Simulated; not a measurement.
# Si3NiP4 (I-42m): a band-gap study from LDA to G0W0 at the band limit

Aim: a best estimate of the quasiparticle gap of Si3NiP4 (I-42m), with each correction and its cost laid out.

Calculated with an electronic-structure code; density functionals, hybrids, G0W0, plane waves, PAW.

Report form: the programs' logs are mostly left out.

In doubt: one-shot GW on d or f shells is unsure (steps 6, 7, 8, 9), so the values of those runs are not to be relied on; masses and optical values from hybrid runs of this build are listed as unsure (step 9), which bears on the screening that GW takes from such a start.

## (1) Set-up

The structure is tetragonal, space group I-42m (No. 121). The conventional cell has a = 5.160 Å, b = 5.160 Å, c = 10.350 Å, α = 90.00°, β = 90.00°, γ = 90.00°. Nearest to Si lie 4 P at 2.24 Å. Nearest to Si lie 4 P at 2.28 Å. Ni has 4 P at 2.16 Å nearest. Nearest to P lie 1 Ni at 2.16 Å and 3 Si at 2.24 to 2.28 Å. Farther neighbours are not listed.

The cell and positions come from the Crystallography Open Database and are kept as given unless a step says otherwise. The default PAW set here is soft_2. Its files were made with PBE.

## (2) LDA bands

Levels along a band path, at the cheap level, show where the edges lie and whether the meshes to come will hold them.

This step: DFT, LDA, plane waves, PAW.

The input, input.yaml:

```yaml
crystal:
  lattice:
    - [-2.5799, 2.5799, 5.175]
    - [2.5799, -2.5799, 5.175]
    - [2.5799, 2.5799, -5.175]
  atoms:
    - { symbol: Si, position: [0.5, 0.5, 0.0] }
    - { symbol: Si, position: [0.25, 0.75, 0.5] }
    - { symbol: Si, position: [0.75, 0.25, 0.5] }
    - { symbol: Ni, position: [0.0, 0.0, 0.0] }
    - { symbol: P, position: [0.6386, 0.1242, 0.0] }
    - { symbol: P, position: [0.8758, 0.8758, 0.5144] }
    - { symbol: P, position: [0.1242, 0.6386, 0.0] }
    - { symbol: P, position: [0.3614, 0.3614, 0.4856] }
kpoints:
  mp_grid: { grid: [6, 6, 6] }
  band_path:
    path:
      - [[0.0, 0.0, 0.0], [0.0, 0.0, 0.5], [0.25, 0.25, 0.25], [0.0, 0.5, 0.0], [0.0, 0.0, 0.0], [0.5, 0.5, -0.5], [0.31213339, 0.68786661, -0.31213339]]
      - [[-0.31213339, 0.31213339, 0.31213339], [0.0, 0.0, 0.0]]
      - [[0.0, 0.0, 0.5], [-0.12426678, 0.12426678, 0.5]]
      - [[0.5, 0.5, -0.12426678], [0.5, 0.5, -0.5]]
    npoints: 10
hamiltonian:
  xc: lda
scf:
  occupations: { method: fermi_dirac, width: 0.02 }
  n_extra_bands: 6
output:
  eigenvalues: true
  write_density: true
  write_potential: true
  elf: true
  volumetric_format: npy
```

On the command line:

```sh
$ dft run input.yaml --threads 3 --pin off --max-ram 92160MiB --backend cuda --events-out ev --progress --plain --runs-dir out --devices 1 --max-vram 13GiB
```

Run time: 8.3 s. Hardware: 1 × NVIDIA H100 80GB HBM3 (shared by 6 runs) with 3 threads of AMD EPYC 7R13 (Zen 3), shared host; peak memory 0.93 GiB; 8.9 s of CPU time.

This step gave:

```yaml
filled_bands: 25
gap: 0.2932 eV
valence_top_at: Γ
conduction_bottom_at: k = (0.350, 0.350, -0.350)
least_direct_gap: 0.5000 eV
```

The gap is indirect, with the least direct gap 0.21 eV higher.

Electronic bands along the path, in eV, zero at the top of the highest nominally filled band:

```
     point  band 22  band 23  band 24  band 25  band 26  band 27  band 28  band 29
         Γ    -1.65    -0.42     0.00     0.00     0.50     0.69     2.15     2.15
   halfway    -1.60    -1.37    -1.06    -0.11     0.78     2.01     2.22     2.52
         X    -1.55    -0.75    -0.40    -0.31     0.69     1.35     1.56     2.56
   halfway    -1.54    -1.05    -0.43    -0.35     0.93     1.35     1.97     2.57
         P    -1.54    -1.39    -0.42    -0.42     1.27     1.27     2.46     2.79
   halfway    -1.66    -1.08    -0.84    -0.80     1.63     1.73     2.21     2.41
         N    -1.64    -1.49    -1.28    -0.71     1.73     1.94     2.06     3.02
   halfway    -1.79    -0.97    -0.91    -0.34     1.27     1.51     1.87     1.90
         Γ    -1.65    -0.42     0.00     0.00     0.50     0.69     2.15     2.15
   halfway    -1.94    -1.05    -0.73    -0.73     0.31     1.05     1.43     1.55
         M    -2.24    -1.03    -1.03    -0.94     0.29     0.39     0.39     0.61
   halfway    -1.98    -1.28    -1.04    -0.97     0.35     0.99     1.00     1.05
         S    -1.74    -1.49    -0.83    -0.78     0.50     1.89     2.02     2.23
jump to S0    -1.74    -1.49    -0.83    -0.78     0.50     1.89     2.02     2.23
   halfway    -1.76    -0.94    -0.88    -0.75     1.35     1.79     2.15     2.25
         Γ    -1.65    -0.42     0.00     0.00     0.50     0.69     2.15     2.15
 jump to X    -1.55    -0.75    -0.40    -0.31     0.69     1.35     1.56     2.56
   halfway    -1.60    -0.90    -0.42    -0.35     0.73     1.63     1.65     2.52
         R    -1.71    -1.15    -0.64    -0.47     0.95     1.84     2.29     2.42
 jump to G    -1.71    -1.15    -0.64    -0.47     0.95     1.84     2.29     2.42
   halfway    -1.83    -1.44    -1.12    -0.89     0.91     0.98     1.28     1.50
         M    -2.24    -1.03    -1.03    -0.94     0.29     0.39     0.39     0.61
```

Valence density in the ac plane of the conventional cell at fractional y = 0.000, with atoms of Si and Ni within 0.2 Å of it. It is the smooth field of the valence electrons, not physical close to the nuclei.

Ten steps, logarithmic in the rise over the least value, from '0' (0 e/Å³) to '9' (39 e/Å³), each cell a mean:
```
86200000000148
42100000000113
11000000000011
00000111110000
00001111110000
00001100110000
00001100110000
00001111110000
00000000000000
11100000000011
11100000000111
01100000000110
01100000000110
11100000000111
00000000000000
00000111110000
00001111110000
00001100110000
00001100110000
00001111110000
00000000000000
11100000000111
64100000000125
97200000000159
```
Columns run along a (5.2 Å), rows up along c (10.3 Å), edges of the conventional cell, whose origin can differ from the input's. Atoms in or near the plane, at fractional coordinates: Si at (0.00, 0.50), Si at (0.50, 0.25), Si at (0.50, 0.75), Ni at (0.00, 0.00).

Electrostatic potential energy in the ac plane of the conventional cell at fractional y = 0.000, with atoms of Si and Ni within 0.2 Å of it. With pseudopotentials it is smooth inside the atoms' cores, unlike the true potential.

Values in eV, 24 rows by 14 columns, each cell a mean:
```
-52 -36  -4   9  11  12  12  12  12  12  11   5 -22 -48
-19  -6   6   9  10  11  11  11  11  11  10   8   0 -15
  8   9   9   9   9   9   9   9   9   9   9   9   9   9
 12  11  10   9   7   5   1  -1   3   6   8  10  11  12
 12  12  11   9   4  -9 -29 -34 -18   0   7  10  11  12
 12  12  11   9   0 -27 -52 -54 -41  -9   6  10  12  12
 12  12  11   9   2 -22 -47 -51 -36  -6   7  10  12  12
 12  11  11   9   6  -2 -15 -19  -7   4   8  10  11  11
  9  10  10   9   8   7   5   5   6   8   9   9  10   9
  0   4   7   8   9  10  10  10  10   9   9   8   5   1
-34 -19   0   7  10  11  11  11  11  10   9   4  -9 -29
-54 -41  -9   6  10  11  12  12  12  11   8   0 -27 -51
-50 -35  -6   7  10  11  12  12  11  11   9   2 -21 -47
-19  -8   3   8  10  10  11  11  11  10   9   6  -2 -15
  5   7   8   9   9   9   9   9   9   9   9   9   8   6
 11  10  10   9   8   5   1  -1   3   7   9  10  10  11
 12  12  11   9   5  -9 -29 -34 -18   0   8  10  11  12
 12  12  11   9   0 -27 -52 -54 -41  -9   6  10  12  12
 12  12  11   9   2 -22 -47 -51 -36  -6   7  10  12  12
 12  12  11   9   6  -2 -15 -19  -7   3   8  10  11  12
 11  11  10   9   8   7   5   5   6   8   9   9  10  11
  3   6   9   9   9  10  10  10  10  10   9   9   8   4
-36 -19   3   9  11  11  11  12  11  11  10   7  -8 -31
-54 -42  -7   9  12  12  12  12  12  12  11   3 -28 -52
```
Columns run along a (5.2 Å; values clipped at the 3rd and 97th percentile), rows up along c (10.3 Å), edges of the conventional cell, whose origin can differ from the input's. Atoms in or near the plane, at fractional coordinates: Si at (0.00, 0.50), Si at (0.50, 0.25), Si at (0.50, 0.75), Ni at (0.00, 0.00).

## (3) HSE06

The screened hybrid is the usual rung above semilocal functionals: a quarter of exact exchange, cut off beyond a few ångström.

This step: DFT, HSE06, plane waves, PAW.

input.yaml, the sections that differ from step 2:

```yaml
kpoints:
  mp_grid: { grid: [4, 4, 4] }
  band_path:
    path:
      - [0.0, 0.0, 0.0]
      - [0.0, 0.0, 0.5]
      - [0.25, 0.25, 0.25]
      - [0.0, 0.5, 0.0]
      - [0.5, 0.5, -0.5]
      - [0.31213339, 0.68786661, -0.31213339]
      - [-0.31213339, 0.31213339, 0.31213339]
      - [-0.12426678, 0.12426678, 0.5]
      - [0.35, 0.35, -0.35]
    npoints: 1
hamiltonian:
  xc: hse06
scf:
  occupations: { method: fixed }
  n_extra_bands: 6
# crystal, output: as in step 2
```

The job ended after 32 s (1 × NVIDIA H100 80GB HBM3 (shared by 6 runs) with 3 threads; peak memory 1.4 GiB).

This step gave:

* gap: 0.9305 eV
* valence top at: Γ
* conduction bottom at: k = (0.250, 0.250, -0.250)
* least direct gap: 1.015 eV

The gap stands +0.64 eV against LDA.

## (4) PBE0

PBE0 keeps its quarter of exact exchange at all distances, which suits crystals with ε∞ near 4 best.

This step: DFT, PBE0, plane waves, PAW.

Edit input.yaml of step 3 so:

```diff
@@ -29,3 +29,3 @@
 hamiltonian:
-  xc: hse06
+  xc: pbe0
 scf:
@@ -35,5 +35 @@
   eigenvalues: true
-  write_density: true
-  write_potential: true
-  elf: true
-  volumetric_format: npy
```

Run time: 32 s. Hardware: 1 × NVIDIA H100 80GB HBM3 (shared by 6 runs) with 3 threads; peak memory 1.4 GiB; 57 s of CPU time.

This step gave:

```
gap                  : 1.589 eV
valence top at       : Γ
conduction bottom at : k = (0.250, 0.250, -0.250)
least direct gap     : 1.663 eV
```

The gap stands +1.30 eV against LDA.

## (5) Dielectric tensor

The response to a uniform field gives ε∞, a yardstick for the screening that GW builds on its mesh.

This step: dielectric response by perturbation theory, LDA, plane waves, PAW.

The input, input.yaml:

```yaml
crystal:
  lattice:
    - [-2.5799, 2.5799, 5.175]
    - [2.5799, -2.5799, 5.175]
    - [2.5799, 2.5799, -5.175]
  atoms:
    - { symbol: Si, position: [0.5, 0.5, 0.0] }
    - { symbol: Si, position: [0.25, 0.75, 0.5] }
    - { symbol: Si, position: [0.75, 0.25, 0.5] }
    - { symbol: Ni, position: [0.0, 0.0, 0.0] }
    - { symbol: P, position: [0.6386, 0.1242, 0.0] }
    - { symbol: P, position: [0.8758, 0.8758, 0.5144] }
    - { symbol: P, position: [0.1242, 0.6386, 0.0] }
    - { symbol: P, position: [0.3614, 0.3614, 0.4856] }
kpoints:
  mp_grid: { grid: [6, 6, 6] }
hamiltonian:
  xc: lda
scf:
  occupations: { method: fixed }
dielectric: {}
```

Run time: 84 s. Hardware: 1 × NVIDIA H100 80GB HBM3 (shared by 6 runs) with 3 threads; peak memory 4.7 GiB; 3.2 min of CPU time.

Numbers from this step:

```
stated error of ε∞ : 0.085
```

One over ε∞ averages 0.05, well under the quarter of exact exchange in PBE0, which by this rule of thumb may open the gap too far, though a start with so narrow a gap overstates ε∞.

High-frequency dielectric tensor:

```
18.31  0.00  0.00
 0.00 18.31  0.00
 0.00  0.00 19.37
```

## (6) G0W0, 4×4×4 mesh, 179 empty bands, screening to 69 eV

Now the one-shot GW correction: screening in the RPA, then the self-energy of the levels asked for.

This step: G0W0 on LDA, plane waves, PAW.

Edit input.yaml of step 5 so:

```diff
@@ -15,3 +15,3 @@
 kpoints:
-  mp_grid: { grid: [6, 6, 6] }
+  mp_grid: { grid: [4, 4, 4] }
 hamiltonian:
@@ -20,2 +20,7 @@
   occupations: { method: fixed }
-dielectric: {}
+gw:
+  n_empty_bands: 179
+  ecut_chi: 69
+  qp_bands: [v2, c2]
+  qp_kpoints: band_edges
+  screening: { model: contour_deformation }
```

Elapsed: 19 s, on 1 × NVIDIA H100 80GB HBM3 (shared by 6 runs) with 3 threads; peak memory 1.3 GiB.

Numbers from this step:

```
bands summed                                 : 204
RPA ε∞ on this mesh (eigenvalues)            : 18.94, 18.94, 20.60
plane waves in the screening matrix          : 187
G0W0 gap on the mesh                         : 0.4448 eV
k of the valence top                         : 0, 0, 0
k of the conduction bottom                   : -0.5, -0.5, -0.5
starting gap on the mesh                     : 0.2940 eV
least direct G0W0 gap on the computed points : 0.7441 eV
```

The gap on the mesh goes from 0.29 eV to 0.44 eV, a correction of +0.15 eV. Between the two edge states, bare exchange in place of the xc potential would open the gap by 6.26 eV, and correlation takes back 6.11 eV.

## (7) G0W0, 4×4×4 mesh, 507 empty bands, screening to 138 eV

Another rung: the empty bands reach about as high as the screening cutoff, so the two stay in balance.

Edit input.yaml of step 6 so:

```diff
@@ -21,4 +21,4 @@
 gw:
-  n_empty_bands: 179
-  ecut_chi: 69
+  n_empty_bands: 507
+  ecut_chi: 138
   qp_bands: [v2, c2]
```

Run time: 41 s. Hardware: 1 × NVIDIA H100 80GB HBM3 (shared by 6 runs) with 3 threads; peak memory 2 GiB; 68 s of CPU time.

Numbers from this step:

* bands summed: 532
* RPA ε∞ on this mesh (eigenvalues): 18.88, 18.88, 20.55
* plane waves in the screening matrix: 485
* G0W0 gap on the mesh: 0.4682 eV
* k of the valence top: 0, 0, 0
* k of the conduction bottom: -0.5, -0.5, -0.5
* starting gap on the mesh: 0.2940 eV
* least direct G0W0 gap on the computed points: 0.7920 eV

Against the run with 4×4×4 mesh, 179 empty bands, screening to 69 eV, the gap moves by +0.02 eV.

## (8) G0W0, 4×4×4 mesh, 1091 empty bands, screening to 230 eV

Edit input.yaml of step 7 so:

```diff
@@ -21,4 +21,4 @@
 gw:
-  n_empty_bands: 507
-  ecut_chi: 138
+  n_empty_bands: 1091
+  ecut_chi: 230.0
   qp_bands: [v2, c2]
```

It took 3.1 min on 1 × NVIDIA H100 80GB HBM3 (shared by 6 runs) with 3 threads; peak memory 4.6 GiB.

This step gave:

| Quantity | Value |
| --- | --- |
| bands summed | 1116 |
| RPA ε∞ on this mesh (eigenvalues) | 18.86, 18.86, 20.52 |
| plane waves in the screening matrix | 1065 |
| q-points in the mesh | 64 |
| G0W0 gap on the mesh | 0.4952 eV |
| k of the valence top | 0, 0, 0 |
| k of the conduction bottom | -0.5, -0.5, -0.5 |
| starting gap on the mesh | 0.2940 eV |
| Z at the valence top | 0.7158 |
| Z at the conduction bottom | 0.7570 |
| least direct G0W0 gap on the computed points | 0.8082 eV |

Against the run with 4×4×4 mesh, 507 empty bands, screening to 138 eV, the gap moves by +0.03 eV.

Limits: finite bands, cutoff and mesh; no spin polarisation; d states lean on the start; coarse k mesh. v1 is the top filled band, c1 the lowest empty one. The levels before and after the correction (eV, zero at the valence-band top of each column):

```
           conduction bottom  valence top
Kohn-Sham               0.29         0.00
     G0W0               0.50         0.00
```

```
                         level  occupation  energy (eV)
Kohn-Sham              Γ v2-v1           2        0.000
Kohn-Sham                 Γ c1           0        0.501
Kohn-Sham                 Γ c2           0        0.686
Kohn-Sham  (-0.5 -0.5 -0.5) v2           2       -1.026
Kohn-Sham  (-0.5 -0.5 -0.5) v1           2       -0.935
Kohn-Sham  (-0.5 -0.5 -0.5) c1           0        0.294
Kohn-Sham  (-0.5 -0.5 -0.5) c2           0        0.390
     G0W0              Γ v2-v1           2        0.000
     G0W0                 Γ c1           0        0.808
     G0W0                 Γ c2           0        0.989
     G0W0  (-0.5 -0.5 -0.5) v2           2       -1.040
     G0W0  (-0.5 -0.5 -0.5) v1           2       -0.638
     G0W0  (-0.5 -0.5 -0.5) c1           0        0.495
     G0W0  (-0.5 -0.5 -0.5) c2           0        0.724
```

The parts of the quasiparticle energy at the two band edges (eV; QP = start + Σx + Σc − Vxc):

```
       run               edge  start      Σx     Σc     Vxc     Z    QP
 204 bands        valence top   8.62  -23.50   2.59  -21.23  0.72  8.94
 204 bands  conduction bottom   8.91   -9.17  -3.52  -13.16  0.76  9.38
 532 bands        valence top   8.62  -23.50   2.37  -21.23  0.72  8.72
 532 bands  conduction bottom   8.91   -9.17  -3.71  -13.16  0.76  9.19
1116 bands        valence top   8.62  -23.50   2.28  -21.23  0.72  8.63
1116 bands  conduction bottom   8.91   -9.17  -3.78  -13.16  0.76  9.12
```

## (9) G0W0@HSE06, 4×4×4 mesh, 1091 empty bands, screening to 230 eV

One-shot GW remembers its start. Another functional's orbitals and levels show by how much.

This step: G0W0 on HSE06, plane waves, PAW.

Edit input.yaml of step 8 so:

```diff
@@ -17,3 +17,3 @@
 hamiltonian:
-  xc: lda
+  xc: hse06
 scf:
```

Run time: 3.8 min. Hardware: 1 × NVIDIA H100 80GB HBM3 (shared by 6 runs) with 3 threads; peak memory 4.7 GiB; 4.7 min of CPU time.

This step gave:

- bands summed: 1116
- RPA ε∞ on this mesh (eigenvalues): 11.65, 11.65, 12.49
- plane waves in the screening matrix: 1065
- G0W0 gap on the mesh: 0.5848 eV
- k of the valence top: 0, 0, 0
- k of the conduction bottom: -0.5, -0.5, -0.5
- starting gap on the mesh: 0.9305 eV
- least direct G0W0 gap on the computed points: 0.9450 eV

Against the run with 4×4×4 mesh, 1091 empty bands, screening to 230 eV on LDA, the gap moves by +0.09 eV, while the start moved by +0.64 eV.

[end of part 1 of 2]

[Paths, hosts, dates, memory and timing lines, banners, echoed tables and standing remarks are left out of the program output.]

[Logs are printed without paths, hosts, clocks, repeated set-up lines and the standing remarks that a program may print on its own settings, such as how far it seeks lower states.]

[Runs of the session that timed out or met a known fault of the program may be left out.]

[Cells called generated may have been cut or substituted from an entry of the Crystallography Open Database or the Materials Project.]

[Hosts, paths, dates, database ids (printed as entryN), source tags and the programs' standing remarks are cut or masked in the printed files.]
